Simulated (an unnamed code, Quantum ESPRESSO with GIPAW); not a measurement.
# Cs2ZrF6: from the crystal structure to its NMR spectrum, part 2 of 2

Wanted: NMR shieldings and quadrupolar couplings for each site of Cs2ZrF6.

Quantum ESPRESSO with GIPAW; PBEsol.

So far. Step 3 (Magnetic response): An axis of order three or more runs through Cs and Zr, so two principal values coincide and the skew is ±1. In this run the largest span is that of F (site symmetry m), with principal values -10.8, -10.1 and 304.5 ppm. On F the most shielded direction lies along its short bond to Zr: a field along the bond can't mix the bonding orbital with those across it, so the paramagnetic term is smallest there.

## Step 4: Field gradients

Level of this step: DFT, PBEsol, plane-wave PAW, default files, scalar-relativistic, field gradients (unnamed code).

133Cs and 91Zr have a quadrupole moment, which couples to the field gradient and broadens the lines. The gradient is a property of the ground-state density and needs no response; it is taken from a second code that counts the whole PAW charge. C_Q = eQV_zz/h, with Q = -0.00343 barn for 133Cs, -0.176 barn for 91Zr.

This step: DFT, PBEsol, plane-wave PAW, default files (PAW set soft_2), scalar-relativistic, field gradients (unnamed code), on the same atoms.

The input, input.yaml:

```yaml
crystal:
  lattice:
    - [6.41, 0.0, 0.0]
    - [-3.205, 5.5512228383, 0.0]
    - [0.0, 0.0, 5.01]
  atoms:
    - { symbol: Cs, position: [0.66666667, 0.33333333, 0.305434857] }
    - { symbol: Cs, position: [0.33333333, 0.66666667, 0.694565143] }
    - { symbol: Zr, position: [0.0, 0.0, 0.0] }
    - { symbol: F, position: [0.8481924393, 0.6963848786, 0.7786627388] }
    - { symbol: F, position: [0.3036151214, 0.1518075607, 0.7786627388] }
    - { symbol: F, position: [0.8481924393, 0.1518075607, 0.7786627388] }
    - { symbol: F, position: [0.6963848786, 0.8481924393, 0.2213372612] }
    - { symbol: F, position: [0.1518075607, 0.3036151214, 0.2213372612] }
    - { symbol: F, position: [0.1518075607, 0.8481924393, 0.2213372612] }
kpoints:
  mp_grid: { grid: [3, 3, 4] }
scf:
  occupations: { method: fixed }
hamiltonian:
  xc: pbesol
  pseudopotentials: { kind: paw, frozen_core: stored }
output:
  forces: false
  stress: false
  efg: { quadrupole_moments_barn: { Cs: -0.00343, Zr: -0.176 } }
  write_density: true
  write_potential: true
  elf: true
  volumetric_format: npy
```

Run with:

```sh
$ dft run input.yaml --threads 4 --pin off --max-ram 8192MiB --backend cpu --events-out ev --progress --plain --runs-dir out
```

Log:

```text
[... set-up, SCF cycles and energies left out ...]
--- PAW observables at the nuclei: V_zz in 10²¹ V/m², potentials from the cell's mean, atoms counted from 1 ---
  atom   1  Cs V_zz =    -1.038574   η = 0.0000   by run symmetry: allowed   C_q = +0.0861 MHz
  atom   2  Cs V_zz =    -1.038574   η = 0.0000   by run symmetry: allowed   C_q = +0.0861 MHz
  atom   3  Zr V_zz =    +4.178226   η = 0.0000   by run symmetry: allowed   C_q = -17.7811 MHz
  atom   4  F  V_zz =    +2.052535   η = 0.4020   by run symmetry: allowed
  atom   5  F  V_zz =    +2.052535   η = 0.4020   by run symmetry: allowed
  atom   6  F  V_zz =    +2.052535   η = 0.4020   by run symmetry: allowed
  atom   7  F  V_zz =    +2.052535   η = 0.4020   by run symmetry: allowed
  atom   8  F  V_zz =    +2.052535   η = 0.4020   by run symmetry: allowed
  atom   9  F  V_zz =    +2.052535   η = 0.4020   by run symmetry: allowed
--- Band table (eV; the first three rows and the last of 10) ---
  k-point 0: bands = ["-44.0044", "-22.6937", "-22.6937", "-22.6054", "-17.8448", "-17.7065", "-17.7065", "-16.8489", "-16.8154", "-16.8154", "-15.3221", "-15.2876", "-2.7577", "-2.7577", "-2.4859", "-2.1301", "-2.1301", "-2.0260", "-0.5273", "-0.5273", "-0.2394", "0.0552", "0.3278", "0.3278", "0.7008", "0.7150", "0.7150", "0.9487", "1.0399", "1.0399", "1.3509", "1.3509", "1.5097", "1.5536", "1.5748", "1.5748", "8.6187", "8.6497", "8.6497", "9.1399", "10.9874", "11.6329", "11.6329", "11.8429", "11.8429"]
  k-point 1: bands = ["-44.0044", "-22.6924", "-22.6924", "-22.6097", "-17.8000", "-17.7198", "-17.7198", "-16.8872", "-16.8023", "-16.8023", "-15.3281", "-15.2875", "-2.6969", "-2.6969", "-2.4276", "-2.2732", "-2.2732", "-2.1910", "-0.5384", "-0.5384", "-0.0865", "0.0428", "0.2492", "0.2492", "0.8545", "0.8752", "0.8752", "0.9941", "1.1562", "1.1562", "1.2095", "1.3020", "1.3020", "1.5025", "1.5861", "1.5861", "8.6967", "8.6967", "8.7140", "9.7990", "10.9173", "10.9173", "11.2620", "11.2620", "11.3709"]
  k-point 2: bands = ["-44.0043", "-22.6911", "-22.6911", "-22.6140", "-17.7505", "-17.7328", "-17.7328", "-16.9303", "-16.7895", "-16.7895", "-15.3322", "-15.2891", "-2.5773", "-2.5773", "-2.4616", "-2.4616", "-2.3590", "-2.3428", "-0.5830", "-0.5830", "-0.0798", "0.2361", "0.2361", "0.3814", "0.6000", "1.0124", "1.0124", "1.0516", "1.1026", "1.2040", "1.2040", "1.3417", "1.3417", "1.4403", "1.5571", "1.5571", "8.7532", "8.7532", "8.7939", "10.6125", "10.6125", "10.8038", "10.8038", "11.0019", "11.2740"]
  k-point 9: bands = ["-44.0043", "-22.6921", "-22.6921", "-22.6129", "-17.7471", "-17.7471", "-17.7190", "-16.8804", "-16.8035", "-16.8035", "-15.3314", "-15.3314", "-2.6017", "-2.6017", "-2.4629", "-2.1406", "-2.1406", "-2.0974", "-0.4915", "-0.4915", "-0.0803", "-0.0803", "-0.0216", "0.3361", "0.6595", "0.6595", "0.6972", "0.9677", "1.1311", "1.1664", "1.1664", "1.3102", "1.3102", "1.4231", "1.5133", "1.5133", "8.7681", "8.7681", "8.8587", "11.1131", "11.1131", "11.4291", "11.4490", "12.0395", "12.1330"]

[the lines on potentials at the nuclei are left out]
```

Wall time 2.3 s (4 threads of Arm Neoverse V1, shared host); peak memory 0.55 GiB.

Among nuclei of half-integer spin the second-order effect is largest for 91Zr on Zr (spin 5/2, C_Q -17.78 MHz): at 9.4 T it moves the centre of gravity of the MAS line by -1359 ppm from δ_iso, and by a quarter of that at twice the field, by δ_Q = −(3/40)(C_Q/ν0)²(1 + η²/3)[I(I+1) − 3/4]/[I²(2I−1)²] × 10⁶ ppm with ν0 = 37.4 MHz. A line so broad is out of reach of MAS and is recorded static.

## Step 5: Sites, surroundings and shifts

Spectra are read against a reference compound, and shifts rise as shieldings fall. A slope other than one corrects for the functional's tendency to overstate or understate differences of shielding.

To turn shieldings into shifts, lines fitted to measured solids are used. 19F: δ = (90.6 − σ) / 1.258, zero at CFCl3, fitted to 14 measured values, from BaF2, BaLiF3, CdF2, InF3, K3YF6, KF, LiF, MgF2 and NaF and others, with a scatter of 7.1 ppm r.m.s. (CaF2, LaF3 and ScF3 fall off this line, as semilocal functionals put their cations' empty d or f shells too low, and are left out), on σ without the shape term. Kinds of site that fitted badly were split off after the misses were seen, so the scatter is that of the points kept.

Covalently bonded atoms count as neighbours within 1.18 times the sum of their radii. Otherwise a cation's neighbours lie within 1.2 times its shortest bond (1.3 for large cations, each anion's radius taken off where they differ), and an anion's are the cations that count it.

```csv
site,atom no.,atoms in cell,surroundings,bonds (Å),δ_iso (ppm),C_Q (MHz),η_Q
Cs,1,2,CsF12,3.11 to 3.32,-,0.09,0.00
Zr,3,1,ZrF6,2.018,-,-17.78,0.00
F,4,6,bound to ZrCs4,2.02 to 3.32,-3.1,-,-
```

Simulated spectrum: 19F MAS at 62.5 kHz, 14.1 T (565.1 MHz), lines broadened by 2 ppm; rigid lattice, with dipolar and J couplings left out. Its lines over 1.5 % of the strongest:

```csv
δ (ppm),area
107.5,0.21
-3.1,1.00
-113.7,0.13
-224.3,0.05
```

Spinning sidebands lie 110.6 ppm apart.

Simulated spectrum: 91Zr static powder, 23.5 T (93.4 MHz), central transition to second order, lines broadened by 22 ppm; the axis counts ppm from the isotropic position of Zr, as −Δσ; rigid lattice, with dipolar and J couplings and satellite transitions left out.

offset (ppm), intensity and a bar:
```
      510       0.00 
      468       0.00 
      426       0.01 
      384       0.42 #############
      371       0.71 #####################
      346       0.41 ############
      304       0.27 ########
      262       0.22 #######
      224       0.19 ######
      182       0.17 #####
      140       0.16 #####
      102       0.15 #####
       60       0.16 #####
       18       0.18 #####
      -24       0.18 #####
      -62       0.18 #####
     -104       0.18 #####
     -146       0.18 #####
     -184       0.18 #####
     -226       0.18 #####
     -268       0.19 ######
     -306       0.19 ######
     -348       0.20 ######
     -390       0.21 ######
     -432       0.22 ######
     -470       0.23 #######
     -512       0.25 #######
     -554       0.28 ########
     -592       0.32 #########
     -634       0.39 ############
     -676       0.61 ##################
     -698       1.00 ##############################
     -714       0.43 #############
     -756       0.01 
     -798       0.00 
     -837       0.00
```

Most prominent maxima (ppm: height): 371: 0.71, -698: 1.00.

## Step 6: Result

Each row names what was changed: the structure as given shows what the relaxation did; another mesh tests the sampling of the zone; another functional shows how far the paramagnetic term hangs on the exchange-correlation form.

Changes of σ_iso (ppm) against the run above (PBEsol, cutoffs 55 and 330 Ry, mesh 3×3×3).

```csv
run,f-sum miss,Cs,Zr,F
structure as given,0.017,-6.8,-20.5,-13.6
mesh 3×3×4,0.017,+0.6,+0.3,+0.2
LDA,0.018,-40.1,-27.2,-10.6
```

The largest move is -40.1 ppm, on Cs, from LDA.

## Step 7: Results

```
19F shift                          : -3.1 ppm
133Cs shielding without shape term : 5628 ppm
133Cs size of C_Q                  : 0.09 MHz
91Zr shielding without shape term  : 1751 ppm
91Zr size of C_Q                   : 17.78 MHz
```

**Reading.** 19F has one site (bound to ZrCs4), with isotropic shift -3.1 ppm. Going to mesh 3×3×4 changes no isotropic shielding by more than 0.64 ppm, so the main run is converged in that respect. A higher cutoff was not carried through on these files. The largest change with the functional is 40.1 ppm in absolute shielding; part of that drops out once each functional has its own reference line. Spin-orbit coupling is missing, which matters for Cs; it can also move field gradients at such atoms, by some per cent and up to a factor of two. The scalar-relativistic files are used with non-relativistic response operators, which weighs most on the heavy atoms' own shieldings. This build of gipaw.x prints that it is not audited and that its numbers are no references by themselves. It also reports spline_ps as false although the input sets it; why was not traced. The field gradients use PAW files made for PBE. Without spin-orbit coupling, gradients at and beside the heavy atoms are unsure.

[Banner, clock, file and message-heading lines were taken out of the pw.x and gipaw.x logs.]

[Logs are printed without paths, hosts, clocks, repeated set-up lines and the standing remarks that a program may print on its own settings, such as how far it seeks lower states.]

[Hosts, paths, dates, database ids (printed as entryN), source tags and the programs' standing remarks are cut or masked in the printed files.]

[Where no reference line passes its bar on scatter, no shift is given, so a measured shift of this compound may stand uncompared.]

[This study's Quantum ESPRESSO runs used a patched development version (8.0dev).]
